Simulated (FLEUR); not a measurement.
# Landau estimate of the antiferromagnetic Mn moment in YMnSi from ferromagnetic data

## What is wanted

A spin model for YMnSi needs a Mn moment and an energy for reversing neighbours. If the moment were rigid, one magnetic state would supply its size for every other. In an itinerant magnet the size adjusts to the order, and part of the energy difference between two orders comes from that adjustment. This memo predicts the moment of the antiferromagnetic state from the ferromagnetic one and the two energies, and asks whether on-site and intersite energies can be separated.

## Model

Let every Mn atom carry a moment of size $m$ with sign $\sigma_i=\pm1$. The energy per Mn atom, measured from the unpolarised state, is expanded to fourth order on the site and to second order between sites:

$$E_X(m)=a m^2+b m^4-\frac12\sum_j J_{0j}\,\sigma_0\sigma_j\,m^2 .$$

For a given order $X$ the sum is a constant times $m^2$. With

$$j_X=\frac12\sum_j J_{0j}\sigma_0\sigma_j,\qquad a_X=a-j_X,$$

the energy becomes $E_X(m)=a_Xm^2+bm^4$. The main assumption is that $a$ and $b$ belong to the atom and are the same in both orders.

For $a_X<0$, setting the derivative $2a_Xm+4bm^3$ to zero gives

$$m_X^2=-\frac{a_X}{2b},\qquad E_X=-\frac{a_X^2}{2b}+\frac{a_X^2}{4b}=-\frac{a_X^2}{4b}=-b\,m_X^4 .$$

Since $b$ is common, it cancels from the ratio of the two energies:

$$\frac{m_A}{m_F}=\left(\frac{E_A}{E_F}\right)^{1/4}.$$

Completing the square gives $E_X(m)=E_X+b(m^2-m_X^2)^2$. Holding the antiferromagnet at the ferromagnetic moment therefore costs

$$E_{relax}=b(m_A^2-m_F^2)^2 .$$

At that fixed moment the on-site terms cancel between the orders, leaving the intersite difference

$$\Delta E_{rigid}=(a_A-a_F)m_F^2=(j_F-j_A)m_F^2 .$$

## Working

The inputs are computed values. The starting structure came from the Materials Project; all three states were computed in the same cell, which was not relaxed for any of them. The Mn atoms form flat square layers. In the antiferromagnetic state each Mn is antiparallel to its nearest neighbours in the layer, and every layer repeats the same pattern directly above the last. The energies are free energies at the stated smearing, not values extrapolated to zero smearing.

| quantity | symbol | value | unit | origin |
| --- | --- | --- | --- | --- |
| energy of the ferromagnetic state less the unpolarised one, per Mn atom | $E_F$ | −223.8 | meV | computed [1] |
| the same for the antiferromagnetic state | $E_A$ | −149.4 | meV | computed [1] |
| Mn site moment, ferromagnetic state | $m_F$ | 2.051 | μB | computed [1] |

[1] Computed: FLEUR, LDA (VWN), smearing 0.05 eV, collinear, self-consistent; cells on matched meshes.

The ferromagnetic state fixes both of its coefficients:

$$b=-\frac{E_F}{m_F^4}=\frac{223.8\ \text{meV}}{(2.051\ \mu_B)^4}=12.65\ \text{meV}/\mu_B^4,$$

$$a_F=\frac{2E_F}{m_F^2}=\frac{2\times(-223.8\ \text{meV})}{(2.051\ \mu_B)^2}=-106.4\ \text{meV}/\mu_B^2 .$$

The energy ratio then gives the antiferromagnetic moment:

$$\frac{E_A}{E_F}=\frac{-149.4}{-223.8}=0.6676,$$

$$m_A=2.051\ \mu_B\times0.6676^{1/4}=1.854\ \mu_B,$$

$$\delta m=1.854-2.051=-0.197\ \mu_B .$$

The corresponding quadratic coefficient is

$$a_A=-2bm_A^2=-2\times12.65\times1.854^2=-86.96\ \text{meV}/\mu_B^2 .$$

The two parts of the energy difference follow:

$$\Delta E_{rigid}=(-86.96+106.4)\times2.051^2=81.8\ \text{meV},$$

$$E_{relax}=12.65\times(1.854^2-2.051^2)^2=7.49\ \text{meV}.$$

The first less the second reproduces the direct $E_A-E_F=74.4$ meV within rounding. This checks the algebra, not the model.

Finally, the order energy as a fraction of the energy of forming the ferromagnetic state is

$$\eta=\frac{|E_A-E_F|}{|E_F|}=\frac{|-149.4+223.8|}{223.8}=0.33 .$$

A fully localised moment would have $\eta$ much smaller than one.

| step | symbol | value | unit |
| --- | --- | --- | --- |
| quartic coefficient | $b$ | 12.65 | meV/μB⁴ |
| quadratic coefficient, ferromagnetic order | $a_F$ | −106.4 | meV/μB² |
| ratio of energies | $E_A/E_F$ | 0.6676 | – |
| predicted moment of the antiferromagnetic state | $m_A$ | 1.854 | μB |
| predicted change of the moment | $\delta m$ | −0.197 | μB |
| quadratic coefficient, antiferromagnetic order | $a_A$ | −86.96 | meV/μB² |
| energy difference at the rigid ferromagnetic moment | $\Delta E_{rigid}$ | 81.8 | meV |
| gain from relaxing the size | $E_{relax}$ | 7.49 | meV |
| order energy over formation energy, small for a localised moment | $\eta$ | 0.33 | – |

Two orders determine only $j_F-j_A$, because a constant can be moved between $a$ and both $j_X$. Between these two orders only some pairs change: nearest neighbours in a layer turn antiparallel, while next-nearest ones in the layer and atoms directly above one another stay parallel. If the nearest pairs alone mattered, $j_A=-j_F$ would hold. Then $a$ would be about $-100$ and $j_F$ about $10\ \text{meV}/\mu_B^2$.

## Comparison with the self-consistent moment

| quantity | by hand | reference | unit | hand value less reference |
| --- | --- | --- | --- | --- |
| Mn moment, antiferromagnetic state | 1.854 | 2.164 (a) | μB | −0.310 (−14.3 %) |
| change of the moment | −0.197 | 0.114 (a) | μB | −0.311 |

(a) Full calculation: FLEUR, LDA (VWN), k mesh 8×8×4, smearing 0.05 eV, self-consistent moment in the same sphere.

The reference is a self-consistent LDA calculation of the antiferromagnetic state, not a measurement. The estimate is 14.3 % low and has the wrong sign for the change: the computed moment grows on going to the antiferromagnet, although that state lies higher in energy.

Errors in the energies do not explain this. Because of the fourth root, reaching the computed moment would require $E_A$ to be lower by more than 100 meV. Extrapolating the energies to zero smearing moves them by far less.

Nor does a steeper on-site energy, as expected near saturation. Replace $am^2+bm^4$ by any common function $f(m)$, so that $E_X(m)=f(m)-j_Xm^2$. The lower energy of the ferromagnet requires $j_F>j_A$. Each state is also at its own minimum:

$$E_F(m_A)\ge E_F(m_F),\qquad E_A(m_F)\ge E_A(m_A).$$

Adding these inequalities cancels $f$ and leaves

$$(j_F-j_A)(m_F^2-m_A^2)\ge0 .$$

Thus $m_F$ cannot be smaller than $m_A$, whatever the shape of $f$. A steeper curve can shrink the predicted change but cannot reverse it.

Moments induced on Y and Si do not help if they respond linearly. An induced moment $s$ with energy $s^2/2\chi-\lambda_Xms$ settles at $s=\chi\lambda_Xm$ and contributes $-\chi\lambda_X^2m^2/2$, which is already contained in $j_X$.

The sphere could matter if it captured a different share of the Mn moment in each order. To rescue the estimate, that share would have to differ by about 17 %, which is hard to reconcile with a compact $d$ shell in the same sphere.

The remaining explanation within this description is that the higher-order terms depend on the order. If each state is given its own $b$, the antiferromagnetic one must be roughly half the ferromagnetic one. A plausible but untested cause is hopping: parallel neighbours let $d$ electrons of like spin spread between Mn atoms, while antiparallel neighbours hinder it, narrow the bands and favour a larger local moment.

## Answer and use

For the antiferromagnetic order computed here, with nearest neighbours in each layer antiparallel and all layers stacked alike, use the self-consistent LDA moment of 2.164 $\mu_B$; the Landau estimate should not be used. The clean separation into a common on-site energy and a quadratic intersite energy fails for this pair of orders in YMnSi, so 81.8 meV is a model value and not an established exchange energy.

The total difference of 74.4 meV per Mn does not depend on the Landau model, but it does depend on how the calculation was done. It is a difference of free energies at 0.05 eV smearing; extrapolated to zero smearing it keeps its sign and becomes somewhat larger, so its last digits should not be relied on. It also belongs to one fixed cell, and the effect of relaxing each order was not computed. The self-consistent moments of the two states differ by only about 6 %, so a rigid moment is a fair first description of these two states, but this does not show that it holds for other orders. Other antiferromagnetic orders, such as one with successive layers reversed, were not computed; their moments and energies may differ. The energy order is that of the LDA calculation for the two magnetic states treated here and is not a claim about the ground state of the real compound.

## What would improve it

Calculations with the Mn moment constrained to several values in both orders would give their energy difference as a function of $m$. The argument above implies that the ferromagnet's advantage must be smaller at the antiferromagnetic moment than at the ferromagnetic one. A third magnetic order would test whether one set of pair energies suffices. Neutron diffraction would establish the order and moment of the real material.

The same law also gives the stiffness of the moment against a change of its size: the curvature at the minimum is eight times the depth of the energy well divided by the square of the moment. Comparing this with a constrained-moment curve for the ferromagnet alone would test the quartic form without assuming that two orders share the same coefficients.

Wall times in the study that this comes from, which may hold more runs than are used here (FLEUR, SCF, YMnSi, 6 atoms, k-mesh 8×8×4), all on 4 MPI ranks of AMD EPYC 9R45 (Zen 5), shared host:

| level | runs | wall time |
| --- | --- | --- |
| LDA, LAPW, spin-polarised | 2 | 2.4 to 5.8 min each |
| LDA, LAPW | 1 | 51 s |
